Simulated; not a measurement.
# Charge state 0 of N_i (7-fold void) in Be3N2 (P6_3/mmc), part 2 of 2

Wanted: the geometry of N_i (7-fold void) at charge 0 in Be3N2 (P6_3/mmc), and the states that it brings. We take a cell of 120 host atoms with 1 N put in.

Plane-wave PAW DFT, PBEsol and r2SCAN; relaxation and single points of a defect supercell.

So far: Set-up; Geometry, PBEsol.

## 2. Geometry, PBEsol (continued)

Level of this step: plane-wave PAW DFT, PBEsol; relaxation of all atoms of a defect supercell.

Step by step:

```
step  energy less that of the first step (eV)  largest force component (eV/Å)
   1                                   0.0000                          4.7154
   2                                  -3.2557                          2.7374
   3                                  -5.3290                          0.9322
   4                                  -5.8387                          2.5590
   5                                  -6.5726                          3.6275
   6                                  -7.6205                          3.4522
   7                                  -8.5448                          1.6762
   8                                  -9.5656                          1.4332
   9                                 -10.3667                          0.9141
  10                                 -10.5573                          0.2470
  11                                 -10.5684                          0.1085
  12                                 -10.5715                          0.0258
  13                                 -10.5717                          0.0058
```

The atoms that moved most (Å, from the sites as typed, ahead of the random displacement, the mean shift of all atoms taken out):

```csv
atom,dx,dy,dz,length
N121,0.001,1.095,-0.451,1.185
N110,-0.001,0.515,-0.411,0.659
Be97,-0.001,-0.240,0.062,0.248
Be91,-0.100,-0.179,0.084,0.222
Be92,0.102,-0.175,0.087,0.220
Be63,0.001,0.214,-0.047,0.219
Be99,0.101,0.152,-0.070,0.195
Be68,-0.103,0.148,-0.073,0.194
```

The largest force component ends at 0.0058 eV/Å, within the tolerance of 0.02 eV/Å. The energy fell by 10.57 eV, counted from the randomly displaced start.

Neighbours of N121 at the end:

```
 atom  distance (Å)
 N110         1.349
 Be92         1.641
 Be91         1.641
 Be97         1.745
Be104         1.911
 Be63         2.411
 Be99         2.485
 Be68         2.485
 N109         2.533
  N51         2.536
```

Among the atoms that came to bonding distance: N110–N121 1.35 Å (from 1.86).

## 3. Single point

Defect states can disperse in a cell of this size, so the energy is taken again at a 2×2×2 shifted mesh, on the relaxed structure. This run also reports how far each state near the gap is spread, and the spin density at the nuclei.

The sampling is now a 2×2×2 shifted mesh.

The input, q0_M1.point/input.yaml:

```yaml
crystal:
  checkpoint: "../q0_M1.relax.run"
  host: checkpoint
basis:
  ecutwfc: 420
  xc_grid: 2
hamiltonian:
  xc: pbesol
kpoints:
  mp_grid: { grid: [2, 2, 2], shift: [0.5, 0.5, 0.5] }
magnetization:
  spin_polarized: true
  initial_magnetization: 1
  spin_locking: { lock_magnetization: hard }
scf:
  occupations: { method: fermi_dirac, width: 0.01 }
  max_iter: 60
output:
  forces: true
  eigenvalues: true
  charged_corrections:
    epsilon: [4.54, 4.54, 5.47]
    static_epsilon: [11.71, 11.71, 32.82]
    defect_position: [0.5, 0.666667, 0.09025]
  eigenstates: { localisation: true }
  populations: true
  efg: {}
checkpoint:
  read: "../q0_M1.relax.run"
  write: "../q0_M1.point.run"
  compress: false
  write_wavefunctions: false
  write_every: 100000
```

The run is started by

```
dft run input.yaml --threads 4 --pin off --max-ram 7536MiB --backend cpu --events-out ev --progress --plain --runs-dir out
```

Numbers of over 12 decimals in the logs are rounded to 6 here.

The log of the run:

```text
[...]
crystal.checkpoint: the structure is that of <dir>, a `relax` run, at its step 13: its result, under pbesol at a charge of 0 e; 121 atoms read, 0 with a starting moment; crystal.structure_sha256 for this input is
[...]
Crystal: 121 atoms, lattice volume = 812.349 Å³
Basis set: ecut = 420 eV, 15933 PW (Γ), exchange–correlation on 144×144×144 points (8 copies of the dense FFT grid, shifted against one another)
Bands: 316, of which v1, the nominal top of the filled ones, is band 195 counted from 1 (194 counted from 0)
Symmetry: 1 space group operations
[...]
k-points: 4 of 8 (time reversal used)
[...]
Stability of the state it starts from, as read at its close in the collinear treatment: not read negative (Ritz values of 1 − χ₀K, real part plus size of imaginary part, from 1.2 to 1.7, by its mixing steps under no symmetry); [...]
Starting moments: Σ|m| = 1 μB on 121 of 121 sites; this step starts from the density that it was given
[...]
iter 1 solved again at ethr=3.50e-7 eV; its pass at ethr=3.10e-3 eV (dr2=1.36e-3 eV) is discarded
[...]
SCF iter   6: F=-25181.387532 eV  HF=-25181.387532 eV  |F-HF|=1.65e-9  |Δ(HF+E_count)|=   1.25e-8  Δρ=5.21e-7 (↑4.90e-7 ↓5.21e-7)  dr2=4.57e-9  dr2_m=6.16e-10  M=1.000 μB ∫|m|=1.077 μB  ethr=2.29e-11  ⟨swp⟩=3.0  Hψ=5672  notcnv=0
SCF 1 converged in 6 iterations: F = -25181.387532 eV  dr2 = 4.57e-9
[...]
SCF converged after 6 iterations
[...]
Magnetization: 1.0000 μB (195.0000 up, 194.0000 down)
Absolute magnetization: 1.0781 μB (∫|ρ↑−ρ↓|, with the PAW one-centre terms)
[...]
Per-site moments (μB) at R_I (Å): [(0.000868554, 0.689043), (0.000805805, 0.689138), (0.000118787, 0.688466), [... 118 left out ...]
Free energy (F): -25181.387532 eV
[...]
Internal energy: -25181.387532 eV  (E = F + TS)
E sigma→0 (E₀):  -25181.387532 eV
Fermi energy:    8.648273 (↑ 10.085888, ↓ 8.648273) eV
[...]
--- Forces (eV/Å), atoms counted from 1 ---
  atom   1  Be    -0.00017632    -0.00781196    -0.00487199
  atom   2  Be    -0.00047031    -0.00703920    -0.00426904
  [... 30 atoms left out ...]
  atom  33  Be     0.00037074    -0.01517843     0.00138617
  [... 17 atoms left out ...]
  atom  51  N     -0.00892357     0.00907555     0.00426615
  [... 5 atoms left out ...]
  atom  57  N     -0.00004212     0.00039519     0.00154678
  [... 33 atoms left out ...]
  atom  91  Be    -0.01241889    -0.01523546    -0.00264913
  atom  92  Be     0.01246420    -0.01892176    -0.00731046
  [... 4 atoms left out ...]
  atom  97  Be     0.00318240    -0.00716755    -0.00253032
  [... 6 atoms left out ...]
  atom 104  Be    -0.00339021     0.00944532     0.01579879
  [... 4 atoms left out ...]
  atom 109  N      0.01165457     0.00462211     0.00438638
  [... 5 atoms left out ...]
  atom 115  N      0.00090877    -0.00029937    -0.00716784
  [... 5 atoms left out ...]
  atom 121  N     -0.00145793    -0.00370784    -0.02764026
  max |Σ_I F_I| component: 4.76e-5 eV/Å
--- PAW observables at the nuclei: V_zz in 10²¹ V/m², potentials from the cell's mean, atoms counted from 1 ---
  [... 64 lines on atoms farther from the defect left out ...]
  atom  33  Be V_zz =    -0.406194   η = 0.3641   by run symmetry: allowed
            electrostatic potential = -243.780053 V   contact ρ = 235.696165 e/Å³   contact ρ_s (e/Å³): all electrons +0.002783, valence +0.002690
  [... 34 lines on atoms farther from the defect left out ...]
  atom  51  N  V_zz =    +1.531727   η = 0.2183   by run symmetry: allowed
[...]
atom  57  N  V_zz =    +2.434226   η = 0.0799   by run symmetry: allowed
[...]
atom  91  Be V_zz =    +0.323830   η = 0.8785   by run symmetry: allowed
[...]
atom  92  Be V_zz =    +0.327501   η = 0.8885   by run symmetry: allowed
[...]
atom  97  Be V_zz =    +0.457310   η = 0.7180   by run symmetry: allowed
[...]
atom 104  Be V_zz =    +1.009693   η = 0.1336   by run symmetry: allowed
[...]
atom 109  N  V_zz =    +1.522693   η = 0.1836   by run symmetry: allowed
[...]
atom 115  N  V_zz =    +2.000288   η = 0.2636   by run symmetry: allowed
[...]
atom 121  N  V_zz =    -9.041386   η = 0.4722   by run symmetry: allowed
[...]
--- Band table (eV; the first three rows and the last of 8) ---
[...]
[... further k-points left out ...]
--- Löwdin populations: 121 sites ---
  site symbol       q [e]    m [muB]
     0     Be      0.5170    -0.0000
     1     Be      0.5169    -0.0000
  [... 30 atoms left out ...]
    32     Be      0.5191    -0.0001
  [... 17 atoms left out ...]
    50      N      6.7964     0.0226
  [... 5 atoms left out ...]
    56      N      6.8578     0.0002
  [... 33 atoms left out ...]
    90     Be      0.5044    -0.0018
    91     Be      0.5044    -0.0018
  [... 4 atoms left out ...]
    96     Be      0.5035     0.0017
  [... 6 atoms left out ...]
   103     Be      0.5016    -0.0000
  [... 4 atoms left out ...]
   108      N      6.7949     0.0246
  [... 5 atoms left out ...]
   114      N      6.8586     0.0325
  [... 5 atoms left out ...]
   120      N      6.0745     0.3496
  spilling = 0.048264 (of n_electrons = 389.000000)
```

Wall time 3.3 min (4 threads of Arm Neoverse V2, shared host); peak memory 5.2 GiB; 13 min of CPU time.

Under PBEsol at a 2×2×2 shifted mesh the largest force component on this structure is 0.03 eV/Å.

States next to the filling edge at the first k-point, on the run's own zero (eigenstates.tsv). The participation number counts the atoms that a state is spread over, of 121; bands count from 0.

```
spin  band  energy (eV)  occupation  participation  largest share on  share
down   188        7.325        1.00           58.8               N56   0.03
down   189        7.438        1.00           59.1               N55   0.03
down   190        7.440        1.00           60.0               N87   0.03
down   191        7.527        1.00           57.3              N115   0.03
down   192        7.757        1.00           65.7               N87   0.02
down   193        8.318        1.00            9.0              N110   0.22
down   194        8.963        0.00            7.0              N110   0.26
down   195       12.317        0.00          111.9              Be63   0.02
down   196       12.355        0.00           83.3              Be13   0.02
down   197       12.481        0.00           73.8              Be14   0.03
down   198       12.915        0.00           92.5              Be78   0.02
  up   189        7.428        1.00           60.0               N87   0.03
  up   190        7.433        1.00           58.6               N86   0.03
  up   191        7.512        1.00           56.9              N115   0.03
  up   192        7.747        1.00           66.2               N87   0.02
  up   193        8.175        1.00            9.9              N110   0.21
  up   194        8.282        1.00            8.5              N110   0.23
  up   195       12.306        0.00          111.3              Be63   0.02
  up   196       12.352        0.00           83.3              Be13   0.02
  up   197       12.474        0.00           74.2              Be14   0.03
  up   198       12.911        0.00           92.6              Be78   0.02
  up   199       12.973        0.00           90.6              Be14   0.03
```

Under PBEsol at the first k-point of a 2×2×2 shifted mesh, the highest filled state is spin down, spread over 9 of 121 atoms, and the lowest empty one, 0.64 eV above it, is spin down, spread over 7 of 121 atoms.

Löwdin populations of the atoms near the centre, and their excess over far atoms of the same element, which can also hold differences between inequivalent host sites (the log counts sites from 0):

```csv
atom,distance from the centre (Å),electrons,excess
N121,1.18,6.074,-0.756
Be97,1.59,0.504,-0.016
Be91,1.65,0.504,-0.015
Be92,1.65,0.504,-0.015
Be33,1.74,0.519,0.000
N51,1.94,6.796,-0.034
N109,1.94,6.795,-0.036
Be104,2.09,0.502,-0.018
```

The largest moments in the atoms' spheres: N110 0.16, N121 0.16, N120 0.02, N115 0.02, N89 0.02, N116 0.02 μB.

Isotropic hyperfine couplings from the contact spin densities (Fermi contact term with core polarisation, no dipolar part), the largest:

| atom | isotope | distance from the centre (Å) | contact spin density (e/Å³) | A (MHz) |
| --- | --- | --- | --- | --- |
| Be97 | 9Be | 1.59 | 0.112 | -10.4 |
| Be63 | 9Be | 3.49 | 0.112 | -10.4 |
| N110 | 14N | 2.51 | 0.109 | 5.2 |
| N121 | 14N | 1.18 | 0.109 | 5.2 |
| N81 | 14N | 4.51 | 0.0744 | 3.6 |
| N109 | 14N | 1.94 | 0.0743 | 3.6 |
| N115 | 14N | 2.31 | 0.0670 | 3.2 |
| N120 | 14N | 4.43 | 0.0670 | 3.2 |
| N19 | 14N | 4.52 | 0.0665 | 3.2 |
| N51 | 14N | 1.94 | 0.0665 | 3.2 |

## 4. Single point, r2SCAN

r2SCAN on the same structure is run to see how far the result rests on the functional, though not on the errors that semilocal functionals share; the sampling changes too, to one point at (¼, ¼, ¼), so differences hold both changes.

The sampling is now one point at (¼, ¼, ¼).

The input, q0_M1.r2scan/input.yaml:

```yaml
crystal:
  checkpoint: "../q0_M1.relax.run"
  host: checkpoint
basis:
  ecutwfc: 500
  xc_grid: 2
hamiltonian:
  xc: r2scan
kpoints:
  mp_grid: { grid: [1, 1, 1], shift: [0.25, 0.25, 0.25] }
magnetization:
  spin_polarized: true
  initial_magnetization: 1
  spin_locking: { lock_magnetization: hard }
scf:
  occupations: { method: fermi_dirac, width: 0.01 }
  max_iter: 60
output:
  forces: true
  eigenvalues: true
  charged_corrections:
    epsilon: [4.54, 4.54, 5.47]
    static_epsilon: [11.71, 11.71, 32.82]
    defect_position: [0.5, 0.666667, 0.09025]
checkpoint:
  write: "../q0_M1.r2scan.run"
  compress: false
  write_wavefunctions: false
  write_every: 100000
```

The log of the run:

```text
[...]
Warning: This run holds its total moment fixed (magnetization.spin_locking.lock_magnetization: hard) and mixes its density by anderson or broyden (scf.mixing.algorithm, typed or taken by auto). [...]
[...]
Crystal: 121 atoms, lattice volume = 812.349 Å³
Basis set: ecut = 500 eV, 20549 PW (Γ), exchange–correlation on 144×144×144 points (8 copies of the dense FFT grid, shifted against one another)
Bands: 316, of which v1, the nominal top of the filled ones, is band 195 counted from 1 (194 counted from 0)
Symmetry: 1 space group operations
[...]
k-points: 1
[...]
Starting moments: Σ|m| = 1 μB on 2 of 121 sites
[...]
--- Forces (eV/Å), atoms counted from 1 ---
  atom   1  Be    -0.00494566    -0.04024063    -0.02549715
  atom   2  Be     0.00400156    -0.03946838    -0.02478500
  [... 30 atoms left out ...]
  atom  33  Be     0.00138900    -0.04033460    -0.00434322
  [... 17 atoms left out ...]
  atom  51  N      0.00513920     0.01469117    -0.00054555
  [... 5 atoms left out ...]
  atom  57  N      0.00049763    -0.00649720    -0.00741045
  [... 33 atoms left out ...]
  atom  91  Be     0.07952933     0.03745762    -0.00429851
  atom  92  Be    -0.07864453     0.03034428    -0.01340356
  [... 4 atoms left out ...]
  atom  97  Be     0.00531419     0.00746075    -0.00733498
  [... 6 atoms left out ...]
  atom 104  Be    -0.00672670    -0.00281757     0.02431760
  [... 4 atoms left out ...]
  atom 109  N     -0.00115372     0.00654632    -0.00239289
  [... 5 atoms left out ...]
  atom 115  N     -0.01778376    -0.01648727    -0.00657707
  [... 5 atoms left out ...]
  atom 121  N     -0.00302567     0.08595209    -0.06320656
  max |Σ_I F_I| component: 3.52e-2 eV/Å
--- Band table (eV) ---
[...]
[key lines of the parts left out:]
SCF converged after 14 iterations
Magnetization: 1.0000 μB (195.0000 up, 194.0000 down)
Free energy (F): -25714.580982 eV
Fermi energy:    8.731305 (↑ 10.504633, ↓ 8.731305) eV
```

The job ended after 89 s (4 threads; peak memory 3.6 GiB).

Under r2SCAN at one point at (¼, ¼, ¼) the largest force component on this structure is 0.09 eV/Å. Filled and empty levels lie 1.05 eV apart, against 0.64 eV under PBEsol at the same k-points.

The largest moments in the atoms' spheres: N110 0.18, N121 0.18, N120 0.02, N115 0.02, N81 0.02, N109 0.02 μB.

From the caveats of place-levels on the PBEsol run of this state at a 2×2×2 shifted mesh, each cut to its opening words:

- charge 0 (1 μB): the far atoms show a dipole or second moment of the defect's charge, for which the correction takes or leaves out 0.543 eV: further moments aren't read, and [...]
- charge 0 (1 μB): its displacements don't fall off away from the defect: farther atoms stand 0.015 Å off the host's places

## 5. Results

- charge: 0
- total moment: 1.00 μB, locked in the input
- energy gained in the first finished relaxation of this state as set up: 10.57 eV, from the start as set up
- largest displacement from the places given at the start (PBEsol): 1.18 Å
- neighbours of N121 (PBEsol): N 1.35, Be 1.64, Be 1.64, Be 1.75, Be 1.91, Be 2.41 Å
- highest filled state at the first k-point: spin down, spread over 9 of 121 atoms
- lowest empty state at the first k-point: 0.64 eV above it, spin down, spread over 7 of 121 atoms
- largest contact hyperfine coupling: -10.4 MHz (9Be, Be97)

**Reading.** At charge 0 the cell relaxes by 10.57 eV from its start (a figure that depends in part on that start) in its first finished relaxation; after the last one (PBEsol) atoms stand up to 1.18 Å from the places given at the start; at the first k-point the highest filled state is spread over 9 of 121 atoms and the lowest empty one lies 0.64 eV above it. place-levels (PBEsol) holds charge 0 at 1 μB, and puts (+1/0) at 0.37 eV and (0/−1) at 0.82 eV above the valence top, with a gap of 3.25 eV. The energy fell by 10.572 eV from the randomly displaced start; against the sites as typed, N121 ends farthest off, by 1.18 Å, once the mean shift is taken out. N121 ends 1.18 Å from where it was put, so the defect's name tells the start alone. Keep in mind: PBEsol makes the gap too small and tends to spread out bound carriers.

[Logs are printed without paths, hosts, clocks, repeated set-up lines and the standing remarks that a program may print on its own settings, such as how far it seeks lower states.]

[Hosts, paths, dates, database ids (printed as entryN), source tags and the programs' standing remarks are cut or masked in the printed files.]

[A defect's name tells the site on which it was built; relaxed atoms can leave that site.]

[For some hosts the program warned that the k-mesh of the response run may be too coarse for force constants and the static dielectric constant; such warnings are not shown here.]
